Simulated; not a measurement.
# ScSi2 with a Sc vacancy: unfolded bands, part 3 of 3

How much of the parent's band structure survives the defect in ScSi2 with a Sc vacancy?

DFT, PBE, plane-wave PAW, default files, scalar-relativistic.

So far. Step 2 (The host crystal): The run ends at a pressure of 25.16 GPa. Step 4 (Unfolding onto the small cell): The largest force component on a free atom is 0.022 eV/Å, so the atoms are at rest for these settings too. At the Fermi level the DOS is 12.47 states/eV a cell, and on the broadened curves Sc 3d holds 48 % of the total there.

## 5. Other settings: basis.ecutwfc = "33.1 Ry"

This step: DFT, PBE, plane-wave PAW, default files, scalar-relativistic; changed: basis.ecutwfc = "33.1 Ry".

Some settings are changed to see whether the read-outs move.

input.yaml

```yaml
crystal:
  lattice:
    - [-5.49, 3.1696529779, 3.87]
    - [-5.49, 3.1696529779, -3.87]
    - [-3.66, -6.3393059558, -3.87]
  atoms:
    - { symbol: Sc, position: [0.6329618137, 0.8670381863, 0.7659236274] }
    - { symbol: Sc, position: [0.1170381863, 0.3829618137, 0.7340763726] }
    - { symbol: Sc, position: [0.27665322, 0.7261930823, 0.5504601377] }
    - { symbol: Sc, position: [0.7738069177, 0.22334678, 0.5504601377] }
    - { symbol: Sc, position: [0.375, 0.125, 0.25] }
    - { symbol: Sc, position: [0.47334678, 0.5238069177, -0.0504601377] }
    - { symbol: Sc, position: [-0.0238069177, 0.02665322, -0.0504601377] }
    - { symbol: Si, position: [0.6424641778, 0.6817345961, 0.4728774665] }
    - { symbol: Si, position: [0.1546120626, 0.1695867113, 0.4728774665] }
    - { symbol: Si, position: [0.2108239239, 0.669486357, 0.25] }
    - { symbol: Si, position: [0.919486357, -0.0391760761, 0.25] }
    - { symbol: Si, position: [0.9317345961, 0.3924641778, 0.0271225335] }
    - { symbol: Si, position: [0.4195867113, 0.9046120626, 0.0271225335] }
    - { symbol: Si, position: [0.5341867059, 0.2841867059, 0.75] }
    - { symbol: Si, position: [0.0341867059, 0.7841867059, 0.75] }
    - { symbol: Si, position: [0.8182654039, 0.8575358222, 0.4728774665] }
    - { symbol: Si, position: [0.3304132887, 0.3453879374, 0.4728774665] }
    - { symbol: Si, position: [0.5391760761, 0.580513643, 0.25] }
    - { symbol: Si, position: [0.830513643, 0.2891760761, 0.25] }
    - { symbol: Si, position: [0.1075358222, 0.5682654039, 0.0271225335] }
    - { symbol: Si, position: [0.5953879374, 0.0804132887, 0.0271225335] }
    - { symbol: Si, position: [0.7158132941, 0.4658132941, 0.75] }
    - { symbol: Si, position: [0.2158132941, 0.9658132941, 0.75] }
kpoints:
  mp_grid: { grid: [6, 6, 6] }
scf:
  occupations: { method: fermi_dirac, width: 0.05 }
  n_extra_bands: 24
hamiltonian:
  xc: pbe
  pseudopotentials: { kind: paw }
output:
  forces: true
  stress: true
  eigenstates:
    kpoints:
      - [0.0, 0.0, 0.0]
      - [-0.125, -0.125, -0.25]
      - [-0.25, -0.25, -0.5]
      - [-0.375, -0.375, 0.25]
      - [-0.5, -0.5, 0.0]
      - [-0.25, -0.25, -0.166666]
      # [... 12 more points ...]
      - [0.25, 0.25, 0.333334]
      - [0.5, -0.5, 0.166668]
    e_range: [-9.0, 4.0]
    unfold: { supercell_matrix: [[-1, 1, 1], [-1, 1, -1], [-2, -2, -1]] }
basis:
  ecutwfc: "33.1 Ry"
```

Launch:

```
> dft run input.yaml --threads 2 --pin off --max-ram 6144MiB --backend cpu --events-out ev --progress --plain --runs-dir out
```

Numbers of over 12 decimals in the logs are rounded to 6 here.

Log:

```text
[...]
Crystal: 23 atoms, lattice volume = 359.165 Å³
Basis set: ecut = 450.348442 eV, 7821 PW (Γ), exchange–correlation on 108×108×120 points (8 copies of the dense FFT grid, shifted against one another)
Bands: 95, of which v1, the nominal top of the filled ones, is band 71 counted from 1 (70 counted from 0)
Symmetry: 8 space group operations
[...]
k-points: 46 of 216
[...]
SCF iter   1: F=—  HF=-25126.136690 eV  |F-HF|=—  |Δ(HF+E_count)|=         —  Δρ=5.29e-3  dr2=1.90e-1  ethr=1.77e-3  ⟨swp⟩=6.5  Hψ=20908  notcnv=0  defer=85
[...]
SCF iter   8: F=-25126.102707 eV  HF=-25126.102707 eV  |F-HF|=3.67e-9  |Δ(HF+E_count)|=   2.22e-7  Δρ=2.17e-6  dr2=2.62e-8  ethr=7.09e-11  ⟨swp⟩=14.0  Hψ=21255  notcnv=0
SCF 1 converged in 8 iterations: F = -25126.102707 eV  dr2 = 2.62e-8
[...]
SCF converged after 8 iterations
Free energy (F): -25126.102707 eV
[...]
Internal energy: -25126.001035 eV  (E = F + TS)
E sigma→0 (E₀):  -25126.051871 eV
Entropy (-TS):   -0.101672 eV (-4.421 meV/atom)
Fermi energy:    11.537108 eV
[...]
--- Forces (eV/Å), atoms counted from 1 ---
  atom   1  Sc     0.01045583     0.01811004     0.00000000
  atom   2  Sc    -0.01045583    -0.01811004    -0.00000000
  atom   3  Sc     0.00000409    -0.00558940     0.00000000
  atom   4  Sc    -0.00484261    -0.00279116     0.00000000
  atom   5  Sc     0.00000000     0.00000000     0.00000000
  atom   6  Sc    -0.00000409     0.00558940     0.00000000
  atom   7  Sc     0.00484261     0.00279116     0.00000000
  atom   8  Si     0.00193602    -0.00075817    -0.00397694
  atom   9  Si     0.00193602    -0.00075817     0.00397694
  atom  10  Si     0.00017267    -0.00009969     0.02226883
  atom  11  Si     0.00017267    -0.00009969    -0.02226883
  atom  12  Si     0.00162460    -0.00129756     0.00397694
  atom  13  Si     0.00162460    -0.00129756    -0.00397694
  atom  14  Si     0.00499469    -0.00288369     0.00000000
  atom  15  Si     0.00499469    -0.00288369     0.00000000
  atom  16  Si    -0.00162460     0.00129756    -0.00397694
  atom  17  Si    -0.00162460     0.00129756     0.00397694
  atom  18  Si    -0.00017267     0.00009969    -0.02226883
  atom  19  Si    -0.00017267     0.00009969     0.02226883
  atom  20  Si    -0.00193602     0.00075817     0.00397694
  atom  21  Si    -0.00193602     0.00075817    -0.00397694
  atom  22  Si    -0.00499469     0.00288369     0.00000000
  atom  23  Si    -0.00499469     0.00288369     0.00000000
  max |Σ_I F_I| component: 5.55e-17 eV/Å
--- Stress (GPa, compression-positive) ---
       18.951337       6.411683       0.000000
        6.411683      26.354911       0.000000
        0.000000       0.000000      13.359466
  P = ⅓ Tr σ = 19.5552 GPa (195.552 kbar)
--- Band table (eV; the first three rows and the last of 46) ---
  k-point 0: bands = [... 67 lower, 11.3248, 11.4548, 11.5181, 11.5805, 11.7896, 12.1800, 12.3993, 12.4295, ... 20 higher]
  k-point 1: bands = [... 67 lower, 11.3618, 11.4867, 11.7319, 11.7325, 11.7851, 11.8971, 12.1353, 12.1553, ... 20 higher]
  k-point 2: bands = [... 67 lower, 11.2240, 11.3469, 11.5223, 11.5488, 11.6740, 11.6865, 12.0623, 12.2104, ... 20 higher]
  k-point 45: bands = [... 67 lower, 11.2260, 11.2547, 11.3507, 11.4359, 11.4959, 11.6224, 11.7700, 12.3776, ... 20 higher]
```

Run time: 79 s. Hardware: 2 threads of Arm Neoverse V2, shared host; peak memory 1.6 GiB.

This step gave:

```yaml
free_energy: -25126.1027 eV
energy_at_zero_smearing: -25126.0519 eV
```

A(k,E), total over k along the path and E. Zero: Fermi level.

Ten even steps from '_' (0.01 eV⁻¹) to '@' (3.14 eV⁻¹), each cell a mean:
```
==++==----::::::::--======--**::++++++==--
%%**##++----==..--%%%%::--++::====::::==::
::--::--==....--++::::++::--==::......--::
::::::....::::--::--::--==++==--........__
....__::--....::......==@@--::##==----....
==::__..__::::----..====::##@@::..::::__..
::::::..__==__::__::::....::....__________
....::______++__::......::==++__..________
....::==::::::::____..----::----..________
**==::--**::__::::==**----..__::::______..
**++==::........::++**::______--..--__::::
__..::::..________..__::________::--**....
::==__::==______..--::..__________....::..
________________::..__..::____..__..==::::
________________..______________......==__
____::____==__..________......__==::____==
____::________----________......::______..
____________--..__________________________
____________..____________________==______
______::____..__________..________________
______________::____________________====__
______..__..______________..____________--
```
Columns: k along the path (Å⁻¹) from 0 to 5.08 (not evenly spaced); rows upwards: E (eV) from -8.7 to 2.56.

Peaks of A(k,E) at the labelled points: for each region the eleven nearest the zero at most, each over 6 % of that point's highest, and the highest may be left out; weight and spread sum the levels within three half widths or 0.3 eV, so near peaks share levels. Peaks of the spectral function, the first 40 of 66 rows:

```csv
point,weight on,E (eV),A (1/eV),weight near the peak,rms spread of levels (eV)
Γ,total,-2.3,3.786,1.006,0.032
Γ,total,-1.72,0.828,0.328,0.135
Γ,total,-1.5,0.804,0.314,0.113
Γ,total,-0.8,1.845,0.474,0.062
Γ,total,-0.2,2.313,0.84,0.092
Γ,total,-0.04,1.591,0.922,0.142
Γ,total,0.24,0.566,0.335,0.115
Γ,total,0.94,1.432,0.475,0.093
Γ,total,1.6,1.709,1.419,0.137
Γ,total,1.88,4.822,2.019,0.144
Γ,total,2.04,3.454,1.733,0.089
M,total,-2.34,1.377,1.596,0.113
M,total,-2.1,5.38,1.558,0.091
M,total,-1.38,0.361,0.098,0.139
M,total,-0.74,0.6,0.132,0
M,total,0.16,1.329,0.665,0.099
M,total,0.34,1.627,0.665,0.099
M,total,0.96,1.308,0.359,0.112
M,total,1.3,1.972,0.774,0.11
M,total,1.5,1.527,0.809,0.13
M,total,1.9,1.35,0.433,0.093
M,total,2.22,1.675,0.623,0.129
K,total,-1.54,2.728,1.383,0.129
K,total,-1.3,3.257,1.383,0.129
K,total,-0.86,0.544,0.093,0
K,total,-0.3,0.879,0.327,0.085
K,total,-0.2,0.934,0.399,0.121
K,total,0,0.612,0.307,0.133
K,total,0.68,1.772,0.486,0.039
K,total,1.12,1.001,0.226,0.027
K,total,1.86,2.285,1.073,0.147
K,total,2.08,1.502,0.841,0.138
K,total,2.42,0.68,0.199,0.122
A,total,-5.92,1.094,0.264,0
A,total,-5.48,1.098,0.295,0.055
A,total,-2.58,0.581,0.176,0.116
A,total,-1.56,2.894,0.776,0.082
A,total,-1.18,3.117,0.779,0.04
A,total,-0.3,5.98,1.838,0.091
A,total,0.84,2.483,0.949,0.122
```

Levels are drawn here with a half width of 0.08 eV, so heights of A(k,E) don't compare between steps with other widths.

The free energy moves by 0.2 meV an atom against the base run.

## 6. Summary of results

| Quantity | Value |
| --- | --- |
| least gap of the main run, on its meshes and path | under 0.05 eV or none |
| weight of the stored levels near the edges (6 eV each way at most) held by levels of under half a state | 75 %, in 32.2 levels a point |
| strongest listed peak within 13 eV of the zero, at 1486.7 eV | 10.4 eV binding, mostly Si 3s |
| strongest listed peak within 13 eV of the zero, at 21.2 eV | 0.2 eV binding, mostly Sc 3d |
| Sc 3d centre of the filled part | -2.87 eV (2.2 states an atom) |

In ScSi2 with a Sc vacancy, 2 % of the unfolded weight of the stored levels near the edges (6 eV each way at most) lies in levels of weight 0.8 or more, which follow one band of the small cell, and 75 % in levels under 0.5 (counting the strongest levels, 40 or so a point); close or degenerate levels can share a band's weight without a visible splitting, and the cell has no clear gap on its mesh. At 21.2 eV the valence spectrum has its highest listed peaks within 10.8 eV at 0.2 eV (Sc 3d), 1.1 eV (Sc 3d) and 2.5 eV (Sc 3d). At 1486.7 eV the valence spectrum has its highest listed peaks within 13 eV at 0.2 eV (mixed, Si 3s leading), 7.8 eV (Si 3s), 10.2 eV (Si 3s), 10.4 eV (Si 3s) and 11.2 eV (Si 3s), and the deeper Sc 3p line at 27.8 eV is higher still (without the spin–orbit splitting that a measurement shows). The shell named is the one with most of the intensity, cross sections included, not always the one with most states there. In the main run, from 1486.7 eV towards hard X-rays the Si 3s share grows by 23 points, as its cross section falls more slowly with photon energy than those of the shells it gains on. Point labels of the unfolded spectra are those of the small cell's ideal zone; band tables of other cells use their own zones, and a strained cell shifts the points a little. One cell of 23 atoms and one direction of each star were sampled; over many such cells the split levels would merge into broadened bands.

[Logs are printed without paths, hosts, clocks, repeated set-up lines and the standing remarks that a program may print on its own settings, such as how far it seeks lower states.]

[Hosts, paths, dates, database ids (printed as entryN), source tags and the programs' standing remarks are cut or masked in the printed files.]

[Maps of the electrostatic potential energy from the program leave out the sawtooth potential of an applied field or a dipole correction, so their vacuum need not be flat; work functions include it.]
